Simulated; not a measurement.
# MgI2 (layers cut from the bulk crystal): band gap by G0W0 on PBE

How far does one-shot GW move the PBE gap of MgI2 (layers cut from the bulk crystal)?

Program: an electronic-structure code. Level of theory: PBE, then G0W0 on it, plane waves, PAW. Results are calculated unless marked as measured.

## (1) The structure

The cell holds 9 atoms: 6 I and 3 Mg. Its edges and angles: a = 4.140 Å, b = 4.140 Å, c = 61.600 Å, α = 90.0°, β = 90.0°, γ = 120.0°. It derives from MgI2. Regions: layer 1, 3 atoms (2 I and 1 Mg); layer 2, 3 atoms (2 I and 1 Mg); layer 3, 3 atoms (2 I and 1 Mg). Vacuum lies along c.

The start is a generated structure, not a measured one. At the settings of the band run the largest force is still 0.10 eV/Å. Spin-orbit coupling is left out unless a step names it. The Coulomb interaction is cut off across the vacuum.

## (2) Relaxation

Gaps follow bond lengths, so the structure is brought to rest first.

This step: DFT, PBE-D3(BJ), plane waves, PAW; PAW set soft_1.

The input, input.yaml:

```yaml
crystal:
  lattice:
    - [4.14, 0.0, 0.0]
    - [-2.07, 3.5853451717, 0.0]
    - [0.0, 0.0, 61.6]
  atoms:
    - { symbol: I, position: [0.66666667, 0.33333333, 0.3603896103] }
    - { symbol: Mg, position: [0.0, 0.0, 0.3883116897] }
    - { symbol: I, position: [0.33333333, 0.66666667, 0.4162337692] }
    - { symbol: I, position: [0.66666667, 0.33333333, 0.4720779205] }
    - { symbol: Mg, position: [0.0, 0.0, 0.5] }
    - { symbol: I, position: [0.33333333, 0.66666667, 0.5279220795] }
    - { symbol: I, position: [0.66666667, 0.33333333, 0.5837662308] }
    - { symbol: Mg, position: [0.0, 0.0, 0.6116883103] }
    - { symbol: I, position: [0.33333333, 0.66666667, 0.6396103897] }
  periodic: [true, true, false]
kpoints:
  mp_grid: { grid: [6, 6, 1] }
hamiltonian:
  xc: pbe
  dispersion: d3bj
  pseudopotentials: { kind: paw, paw: { folder: soft_1 } }
scf:
  occupations: { method: fermi_dirac, width: 0.02 }
relax:
  f_tol: 0.01
  max_steps: 100
  cell: {}
output:
  write_density: true
  write_potential: true
  elf: true
  volumetric_format: npy
```

Run with:

```bash
$ dft run input.yaml --threads 3 --pin off --max-ram 92160MiB --backend cuda --events-out ev --progress --plain --runs-dir out --devices 1 --max-vram 13GiB
```

Numbers of over 12 decimals in the logs are rounded to 6 here.

Output:

```text
GPUs: using 1 of 1 available (devices: 1).
Engine: dft, x86_64-unknown-linux-gnu
Pseudopotentials: kind: paw
Pseudopotential: I, paw, valence charge 17, recommended cutoff 420 eV (normal), soft_1/I.paw
Pseudopotential: Mg, paw, valence charge 10, recommended cutoff 420 eV (normal), soft_1/Mg.paw
Functional definition: PBE
  parameter kappa = 0.804
  parameter beta = 0.066725
  exchange = pbe_x(kappa = kappa, mu = beta*pi^2/3)
  correlation = pbe_c(beta = beta)
device memory: the entry about to start is reckoned to put 6.0 GiB on a device that reports 49.3 GiB free (of which the cap on the GPU budget leaves the run 13.0 GiB)
GPU FFT provider: cuFFT
GPU libraries: cuBLAS 13.8.2, cuFFT 12.4.0, cuSOLVER 12.3.4
Crystal: 9 atoms, lattice volume = 914.349 Å³
Basis set: ecut = 420 eV, 17641 PW (Γ), exchange–correlation on 60×60×864 points (8 copies of the dense FFT grid, shifted against one another)
Bands: 80, of which v1, the nominal top of the filled ones, is band 66 counted from 1 (65 counted from 0)
Symmetry: 12 space group operations
Space group: P-3m1 (ITA 164), of the structure as read, at distance tolerance 9.7e-5 Å
k-points: 7 of 36
Non-local potential: I, projectors of the file, l = 0: 2, l = 1: 2, l = 2: 2, l = 3: 1
Non-local potential: Mg, projectors of the file, l = 0: 3, l = 1: 2, l = 2: 1
PAW form: soft (Blöchl's): semilocal exchange-correlation on the pseudo side does not see the compensation charge
PAW one-centre angular grid: I, 590 points (default); XC on 64 Gauss nodes
PAW one-centre angular grid: Mg, 110 points (default); XC on 64 Gauss nodes
Initial density: superposition of atomic densities (neutral atoms: chi_scale 0, normalization atom)
Initial wavefunctions: pseudopotential atomic-orbital guess
GPU buffer pool allocated for 388800 grid points (all kernels)
GPU transforms: local potential and band sums: pruned to the plane-wave sphere, on 27×27×432
Functional: x = pbe(κ = 0.804, μ = 0.219515), c = pbe(β = 0.066725)
iter 1 solved again at ethr=1.34e-3 eV; its pass at ethr=3.10e-3 eV (dr2=1.77e0 eV) is discarded
SCF iter   1: F=—  HF=-50861.931512 eV  |F-HF|=—  |Δ(HF+E_count)|=         —  Δρ=9.66e-3  dr2=1.74e0  ethr=1.34e-3  ⟨swp⟩=6.7  Hψ=4451  notcnv=0  defer=2
preconditioner: auto → Resta (q_TF=auto, 1.976 Å⁻¹)  ε∞=1.7  [insulator: Δε(μ)=3.845 eV  Ē_g=10.185 eV  σ=0.020 eV  W_gap=1.00  n_scr=140 (ndim 8)  ℏωp=8.5 eV  f_vac=0.660  D(μ)=0.00/eV (n_scr^D=0)  ε∞_Penn≈1.7  vacuum switching on, ρ_ref=7.5e-3 e/Å³]
SCF iter   2: F=—  HF=-50861.538271 eV  |F-HF|=—  |Δ(HF+E_count)|=   3.93e-1  Δρ=4.76e-3  dr2=2.73e-1  ethr=1.32e-3  ⟨swp⟩=5.4  Hψ=1142  notcnv=0  defer=20
SCF iter   3: F=—  HF=-50861.514660 eV  |F-HF|=—  |Δ(HF+E_count)|=   2.36e-2  Δρ=1.69e-3  dr2=4.76e-2  ethr=2.07e-4  ⟨swp⟩=4.6  Hψ=1058  notcnv=0  defer=43
SCF iter   4: F=—  HF=-50861.510542 eV  |F-HF|=—  |Δ(HF+E_count)|=   4.12e-3  Δρ=5.43e-4  dr2=2.84e-3  ethr=3.60e-5  ⟨swp⟩=4.4  Hψ=990  notcnv=0  defer=43
SCF iter   5: F=—  HF=-50861.510800 eV  |F-HF|=—  |Δ(HF+E_count)|=   2.58e-4  Δρ=1.24e-4  dr2=1.36e-4  ethr=2.15e-6  ⟨swp⟩=3.0  Hψ=855  notcnv=0  defer=43
SCF iter   6: F=—  HF=-50861.510865 eV  |F-HF|=—  |Δ(HF+E_count)|=   6.57e-5  Δρ=4.74e-5  dr2=1.36e-4  ethr=1.03e-7  ⟨swp⟩=3.6  Hψ=1057  notcnv=0  defer=43
SCF iter   7: F=—  HF=-50861.510848 eV  |F-HF|=—  |Δ(HF+E_count)|=   1.76e-5  Δρ=1.54e-5  dr2=3.21e-6  ethr=1.03e-7  ⟨swp⟩=2.0  Hψ=644  notcnv=0  defer=43
SCF iter   8: F=—  HF=-50861.511582 eV  |F-HF|=—  |Δ(HF+E_count)|=   7.35e-4  Δρ=4.47e-6  dr2=2.57e-7  ethr=2.43e-9  ⟨swp⟩=3.1  Hψ=1014  notcnv=0  defer=43
SCF iter   9: F=-50861.511583 eV  HF=-50861.511583 eV  |F-HF|=1.43e-9  |Δ(HF+E_count)|=   1.43e-7  Δρ=1.68e-6  dr2=5.72e-8  ethr=7.58e-11  ⟨swp⟩=14.6  Hψ=4774  notcnv=0
SCF 1 converged in 9 iterations: F = -50861.511583 eV  dr2 = 5.72e-8
  Residual-converged pass: ⟨swp⟩=1.0  Hψ=588  notcnv=0  max |occ|·‖R‖ = 6.9e-9 eV (tolerance 1.0e-8 eV)  dr2=5.72e-8  dr2_onsite=3.78e-9  max |Δocc| = 0.0e0
  greatest PAW one-centre occupation: 1.000 electrons in one spin orbital (limit 2), on the Mg atom at site 4 (counted from 0), in its partial waves of l = 0
relax step   1: F+E_penalty+E_count = -50861.51158253 eV  Δ(F+E_penalty+E_count) = +0.000e0 eV  max|allowed force component| = 2.476e-1 eV/Å  Δτ_max = 0.0000 Å  P = -1.339 N/m  Ω = 914.349 Å³  fix = [c, alpha, beta]  reactions: c -0.000 N/m  (9 SCF iters, dr2 threshold 1.00e-7 eV, accepted)
[...]
relax step   2: F+E_penalty+E_count = -50861.51182712 eV  Δ(F+E_penalty+E_count) = -2.446e-4 eV  max|allowed force component| = 2.393e-1 eV/Å  Δτ_max = 0.1306 Å  P = +0.022 N/m  Ω = 920.945 Å³  energy of the carried Pulay correction = -1.380e-4 eV  fix = [c, alpha, beta]  reactions: c +0.000 N/m  (6 SCF iters, dr2 threshold 9.00e-7 eV, accepted)
[...]
relax step   3: F+E_penalty+E_count = -50861.54313795 eV  Δ(F+E_penalty+E_count) = -3.131e-2 eV  max|allowed force component| = 9.778e-3 eV/Å  Δτ_max = 0.1082 Å  P = -0.359 N/m  Ω = 913.317 Å³  energy of the carried Pulay correction = +2.168e-5 eV  fix = [c, alpha, beta]  reactions: c -0.000 N/m  (6 SCF iters, dr2 threshold 9.00e-7 eV, accepted)
[...]
relax step   4: F+E_penalty+E_count = -50861.54398878 eV  Δ(F+E_penalty+E_count) = -8.508e-4 eV  max|allowed force component| = 9.447e-3 eV/Å  Δτ_max = 0.0233 Å  P = -0.149 N/m  Ω = 910.762 Å³  energy of the carried Pulay correction = +7.546e-5 eV  fix = [c, alpha, beta]  reactions: c -0.000 N/m  (6 SCF iters, dr2 threshold 4.35e-8 eV, accepted)
[...]
relax step   5: F+E_penalty+E_count = -50861.54415168 eV  Δ(F+E_penalty+E_count) = -1.629e-4 eV  max|allowed force component| = 3.832e-3 eV/Å  Δτ_max = 0.0013 Å  P = -0.001 N/m  Ω = 909.186 Å³  energy of the carried Pulay correction = +1.087e-4 eV  fix = [c, alpha, beta]  reactions: c -0.000 N/m  (5 SCF iters, dr2 threshold 7.50e-9 eV, accepted)
[...]
relax step   6: F+E_penalty+E_count = -50861.54404564 eV  Δ(F+E_penalty+E_count) = +1.060e-4 eV  max|allowed force component| = 3.833e-3 eV/Å  Δτ_max = 0.0000 Å  P = +0.000 N/m  Ω = 909.186 Å³  fix = [c, alpha, beta]  reactions: c +0.000 N/m  stress off target by 1.69e-4 N/m on what of the cell is left free  SCF on the basis re-selected at this cell (its energy is not comparable with the rows above)  (7 SCF iters)
basis re-selected at this cell: Δ(F+E_penalty+E_count) = +1.060e-4 eV, ΔP = +0.001 N/m vs the last step (what re-selecting the basis moved, of the pressure what is left beyond the Pulay correction that the steps carried, after the strain that the cell walked since its last selection, with what the two solves' SCF thresholds leave and, on support functions, any second-order correction that the steps lacked; it is no m [...]
SCF converged after 7 iterations
Free energy (F): -50861.544046 eV
Harris-Foulkes:  -50861.544046 eV  (|F-HF|=1.16e-9)
Internal energy: -50861.544046 eV  (E = F + TS)
E sigma→0 (E₀):  -50861.544046 eV
Fermi energy:    -4.535308 eV
--- Per-component energies (eV) ---
  E_band       = -4849.856037
  E_kinetic    = 1168.622699
  E_local      = -949474.448595  (includes V_loc(G=0)·N_el)
  E_nonlocal   = 1280.758204
  E_hartree    = 472529.951974
  E_xc         = -728.256346
  E_vxc        = -770.598382  (∫ρ·V_xc dr)
  E_paw        = -29611.630438  (= ΣΔE_a)
  E_vpaw       = -2114.077765  (= ΣTr[D̂ρ^β])
  E_aug_tail   = -0.015418  (compensation charges beyond the density's cutoff)
  E_ewald      = 453976.057926
  E_disp       = -2.584051  (pairwise vdW)
  E_smearing   = -0.000000  (= −TS)
  E_closure    = -0.000000  (closes the sum)
  Σ components = -50861.544046   (vs F -50861.544046, Δ=0.00e0)
--- Forces (eV/Å), atoms counted from 1 ---
  atom   1  I     -0.00000000    -0.00000000    -0.00290780
  atom   2  Mg     0.00000000     0.00000000     0.00063994
  atom   3  I      0.00000000     0.00000000     0.00228948
  atom   4  I      0.00000000    -0.00000000    -0.00383263
  atom   5  Mg     0.00000000     0.00000000     0.00000000
  atom   6  I      0.00000000     0.00000000     0.00383263
  atom   7  I     -0.00000000    -0.00000000    -0.00228948
  atom   8  Mg     0.00000000    -0.00000000    -0.00063994
  atom   9  I      0.00000000     0.00000000     0.00290780
  max |Σ_I F_I| component: 9.27e-18 eV/Å
--- 2D stress c σ (N/m, compression-positive) ---
        0.000169       0.000000      -0.000000
       -0.000000       0.000169      -0.000000
       -0.000000      -0.000000       0.000000
  P = ½ c Tr σ = 0.0002 N/m
--- Band table (eV; the first three rows and the last of 7) ---
  k-point 0: bands = [... 62 lower, -6.3511, -6.3511, -6.3259, -6.3259, -2.4257, -2.1173, -1.7204 (-1.7204°), -1.4352 (-1.4352°), ... 10 higher]
  k-point 1: bands = [... 62 lower, -6.5179, -6.4945, -6.4440, -6.3966, -1.6592 (-1.6592°), -1.5784 (-1.5784°), -1.4605 (-1.4605°), -0.8462 (-0.8462°), ... 10 higher]
  k-point 2: bands = [... 62 lower, -6.7964, -6.7904, -6.6987, -6.6285, -2.4002, -2.2434, -2.1374, -1.1020, ... 10 higher]
  k-point 6: bands = [... 62 lower, -7.1677, -7.1677, -6.9283, -6.9283, -2.2838, -1.9578, -1.5968, -0.3846, ... 10 higher]
  ° read free of the cell's end (the report's vacuum.weakly_bound_levels)
--- Relaxed structure (5 steps of the walk, 5 accepted, 1 SCFs on fresh bases) ---
  F+E_penalty+E_count = -50861.54404564 eV   max|allowed force component| = 3.833e-3 eV/Å   (the final SCF, on the basis selected at the relaxed cell)
  cell:  # Å, volume = 909.1856 Å³
    - [4.128294, 0.0, 0]
    - [-2.064147, 3.575207, 0]
    - [0, 0, 61.6]
  atoms:
    - { symbol: I, position: [0.666667, 0.333333, 0.361716] }
    - { symbol: Mg, position: [7.624216290144756e-19, 0, 0.389004] }
    - { symbol: I, position: [0.333333, 0.666667, 0.416233] }
    - { symbol: I, position: [0.666667, 0.333333, 0.472803] }
    - { symbol: Mg, position: [0, 0, 0.500000] }
    - { symbol: I, position: [0.333333, 0.666667, 0.527197] }
    - { symbol: I, position: [0.666667, 0.333333, 0.583767] }
    - { symbol: Mg, position: [-7.62421629014477e-19, 0, 0.610996] }
    - { symbol: I, position: [0.333333, 0.666667, 0.638284] }
```

Run time: 24 s. Hardware: 1 × NVIDIA H100 80GB HBM3 (shared by 6 runs) with 3 threads of AMD EPYC 7R13 (Zen 3), shared host; peak memory 1.2 GiB.

Relaxation path:

| step | energy less that of the first step (eV) | largest force component (eV/Å) | volume (Å³) |
| --- | --- | --- | --- |
| 1 | 0.0000 | 0.2476 | 914.35 |
| 2 | -0.0002 | 0.2393 | 920.94 |
| 3 | -0.0316 | 0.0098 | 913.32 |
| 4 | -0.0324 | 0.0094 | 910.76 |
| 5 | -0.0326 | 0.0038 | 909.19 |
| 6* | -0.0325 | 0.0038 | 909.19 |

Relaxation steps marked * repeat the geometry before them on a plane-wave basis chosen anew for their cell, so energy and pressure can jump there.

Forces are held to the 12 operations that the run works with; a distortion that breaks them can't arise in this run.

| cell as run | before | after | change |
| --- | --- | --- | --- |
| a (Å) | 4.140 | 4.128 | -0.3 % |
| b (Å) | 4.140 | 4.128 | -0.3 % |

The atoms that moved most (Å, along periodic axes as changes of fractional coordinates times the final cell, across vacuum about the mean position):

| atom | dx | dy | dz | length |
| --- | --- | --- | --- | --- |
| I1 | 0.000 | 0.000 | 0.082 | 0.082 |
| I9 | 0.000 | 0.000 | -0.082 | 0.082 |
| I4 | 0.000 | 0.000 | 0.045 | 0.045 |
| I6 | 0.000 | 0.000 | -0.045 | 0.045 |
| Mg2 | 0.000 | 0.000 | 0.043 | 0.043 |
| Mg8 | 0.000 | 0.000 | -0.043 | 0.043 |

## (3) The PBE band structure

The cheap functional maps the bands first; the places of the edges decide which points the dearer methods must see.

This step: DFT, PBE, plane waves, PAW; PAW set soft_1.

The cell differs from the one that the last finished run ended in (c 61.600 → 57.300 Å).

The input, input.yaml:

```yaml
crystal:
  lattice:
    - [4.128293929, 0.0, 0.0]
    - [-2.0641469645, 3.5752074168, 0.0]
    - [0.0, 0.0, 57.3]
  atoms:
    - { symbol: I, position: [0.6666666667, 0.3333333333, 0.3513382712] }
    - { symbol: Mg, position: [0.0, 0.0, 0.3806744488] }
    - { symbol: I, position: [0.3333333333, 0.6666666667, 0.4099467153] }
    - { symbol: I, position: [0.6666666667, 0.3333333333, 0.470761918] }
    - { symbol: Mg, position: [0.0, 0.0, 0.5] }
    - { symbol: I, position: [0.3333333333, 0.6666666667, 0.529238082] }
    - { symbol: I, position: [0.6666666667, 0.3333333333, 0.5900532847] }
    - { symbol: Mg, position: [0.0, 0.0, 0.6193255512] }
    - { symbol: I, position: [0.3333333333, 0.6666666667, 0.6486617288] }
  periodic: [true, true, false]
kpoints:
  mp_grid: { grid: [6, 6, 1] }
  band_path:
    path:
      - [0, 0, 0]
      - [0.5, 0, 0]
      - [0.3333333333333, 0.3333333333333, 0]
      - [0, 0, 0]
    npoints: 10
hamiltonian:
  xc: pbe
  pseudopotentials: { kind: paw, paw: { folder: soft_1 } }
scf:
  occupations: { method: fermi_dirac, width: 0.02 }
  n_extra_bands: 7
output:
  eigenvalues: true
  forces: true
  stress: true
  write_density: true
  write_potential: true
  elf: true
  volumetric_format: npy
```

Output:

```text
[...]
GPUs: using 1 of 1 available (devices: 1).
[...]
GPU FFT provider: cuFFT
GPU libraries: cuBLAS 13.8.2, cuFFT 12.4.0, cuSOLVER 12.3.4
Crystal: 9 atoms, lattice volume = 845.720 Å³
Basis set: ecut = 420 eV, 16331 PW (Γ), exchange–correlation on 60×60×768 points (8 copies of the dense FFT grid, shifted against one another)
Bands: 73, of which v1, the nominal top of the filled ones, is band 66 counted from 1 (65 counted from 0)
Symmetry: 12 space group operations
[...]
k-points: 7 of 36
[...]
GPU buffer pool allocated for 345600 grid points (all kernels)
[...]
SCF iter   9: F=-50858.960005 eV  HF=-50858.960004 eV  |F-HF|=8.32e-9  |Δ(HF+E_count)|=   1.62e-7  Δρ=1.32e-6  dr2=3.32e-8  ethr=7.58e-11  ⟨swp⟩=21.0  Hψ=5425  notcnv=0
SCF 1 converged in 9 iterations: F = -50858.960005 eV  dr2 = 3.32e-8
[...]
NSCF: frozen V_eff on 31 k-points
SCF converged after 9 iterations
Free energy (F): -50858.960005 eV
[...]
Internal energy: -50858.960005 eV  (E = F + TS)
E sigma→0 (E₀):  -50858.960005 eV
Fermi energy:    -4.535264 eV
[...]
--- Forces (eV/Å), atoms counted from 1 ---
  atom   1  I     -0.00000000    -0.00000000    -0.09955297
  atom   2  Mg    -0.00000000     0.00000000    -0.02662510
  atom   3  I      0.00000000     0.00000000    -0.00917164
  atom   4  I     -0.00000000    -0.00000000    -0.00475433
  atom   5  Mg     0.00000000     0.00000000     0.00000000
  atom   6  I     -0.00000000     0.00000000     0.00475433
  atom   7  I      0.00000000    -0.00000000     0.00917164
  atom   8  Mg     0.00000000    -0.00000000     0.02662510
  atom   9  I     -0.00000000     0.00000000     0.09955297
  max |Σ_I F_I| component: 2.76e-17 eV/Å
--- 2D stress c σ (N/m, compression-positive) ---
        3.013096       0.000000       0.000000
        0.000000       3.013096       0.000000
        0.000000       0.000000       0.000000
  P = ½ c Tr σ = 3.0131 N/m
--- Band table (eV; the first three rows and the last of 7) ---
  k-point 0: bands = [... 62 lower, -6.3511, -6.3511, -6.3258, -6.3258, -2.4256, -2.1173, -1.7203 (-1.7203°), -1.4351 (-1.4351°), ... 3 higher]
  k-point 1: bands = [... 62 lower, -6.5178, -6.4944, -6.4440, -6.3965, -1.6591 (-1.6591°), -1.5784 (-1.5784°), -1.4604 (-1.4604°), -0.8462 (-0.8462°), ... 3 higher]
  k-point 2: bands = [... 62 lower, -6.7963, -6.7903, -6.6987, -6.6285, -2.4001, -2.2435, -2.1373, -1.1020, ... 3 higher]
  k-point 6: bands = [... 62 lower, -7.1677, -7.1677, -6.9282, -6.9282, -2.2837, -1.9578, -1.5968, -0.3846, ... 3 higher]
  ° read free of the cell's end (the report's vacuum.weakly_bound_levels)
```

Run time: 11 s. Hardware: 1 × NVIDIA H100 80GB HBM3 (shared by 6 runs) with 3 threads; peak memory 1.3 GiB.

The column dr2 measures how far the density is from self-consistency, as an energy; F and HF (Harris–Foulkes) agree once it is small.

Numbers from this step:

```yaml
filled_bands: 66
gap: 3.589 eV
valence_top_at: Γ
conduction_bottom_at: M
least_direct_gap: 3.900 eV
cell_height: 57.30 Å
thickness_between_outer_atoms: 17.04 Å
ionisation_potential_top_face: 6.326 eV
electron_affinity_top_face: 2.737 eV
```

The gap is indirect, with the least direct gap 0.31 eV higher.

The electronic bands at the labelled points (eV, zero at the top of the highest nominally filled band):

| point | band 63 | band 64 | band 65 | band 66 | band 67 | band 68 | band 69 | band 70 |
| --- | --- | --- | --- | --- | --- | --- | --- | --- |
| Γ | -0.03 | -0.03 | 0.00 | 0.00 | 3.90 | 4.21 | 4.61 | 4.89 |
| halfway | -0.33 | -0.28 | -0.24 | -0.18 | 4.35 | 4.52 | 4.66 | 5.43 |
| M | -0.75 | -0.61 | -0.50 | -0.42 | 3.59 | 3.61 | 3.68 | 5.17 |
| halfway | -0.81 | -0.78 | -0.62 | -0.57 | 4.08 | 4.16 | 4.24 | 5.78 |
| K | -0.84 | -0.84 | -0.60 | -0.60 | 4.04 | 4.37 | 4.73 | 5.94 |
| halfway | -0.65 | -0.55 | -0.38 | -0.28 | 4.74 | 4.79 | 4.82 | 5.94 |
| Γ | -0.03 | -0.03 | 0.00 | 0.00 | 3.90 | 4.21 | 4.61 | 4.89 |

Electrostatic potential energy in the ca plane at fractional y = 0.000, with atoms of Mg within 0.2 Å of it. With pseudopotentials it is smooth inside the atoms' cores, unlike the true potential.

Ten even steps from '0' (-47 eV) to '9' (0 eV), each cell a mean:
```
99999999999999999999986100278999999999998400
99999999999999999999988523689999999999998742
99999999999999999999998877889999999999999887
99999999999999999998889999998899999999889998
99999999999999999998889999988889999998888999
99999999999999999988889999988889999998888999
99999999999999999998889999998889999999888999
99999999999999999999999888899999999999999888
99999999999999999999998756789999999999998865
99999999999999999999987300479999999999998610
99999999999999999999986000178999999999997300
```
Columns run along c (16.0 Å, from fractional 0.23 to 0.51 of the cell; values clipped at the 3rd and 97th percentile), rows up along a (4.1 Å). Atoms in or near the plane, at fractional coordinates: Mg at (0.38, 0.00), Mg at (0.50, 0.00).

ELF in the ca plane at fractional y = 0.000, with atoms of Mg within 0.2 Å of it. It is the smooth field of the valence electrons, not physical close to the nuclei.

Ten even steps from '0' (0.00) to '9' (0.75), each cell a mean:
```
00000000000000000000110333201100000000010143
00000000000000000112331122023321000012332112
00000000000000012456775200367764200146777410
00000000000000125789998412689998400379999731
00000000000000247999998512699999510489999731
00000000000000247999998512699999610489999731
00000000000000136899998522699998510389999731
00000000000000013578887311488886300257888621
00000000000000001234553110145542100023555201
00000000000000000001210244112110000000121134
00000000000000000000001422300000000000000231
```
Columns run along c (16.0 Å, from fractional 0.23 to 0.51 of the cell), rows up along a (4.1 Å). Atoms in or near the plane, at fractional coordinates: Mg at (0.38, 0.00), Mg at (0.50, 0.00).

(Continued in part 2 of 2.)

[Paths, hosts, dates, memory and timing lines, banners, echoed tables and standing remarks are left out of the program output.]

[Logs are printed without paths, hosts, clocks, repeated set-up lines and the standing remarks that a program may print on its own settings, such as how far it seeks lower states.]

[Runs of the session that timed out or met a known fault of the program may be left out.]

[Cells called generated may have been cut or substituted from an entry of the Crystallography Open Database or the Materials Project.]

[Hosts, paths, dates, database ids (printed as entryN), source tags and the programs' standing remarks are cut or masked in the printed files.]
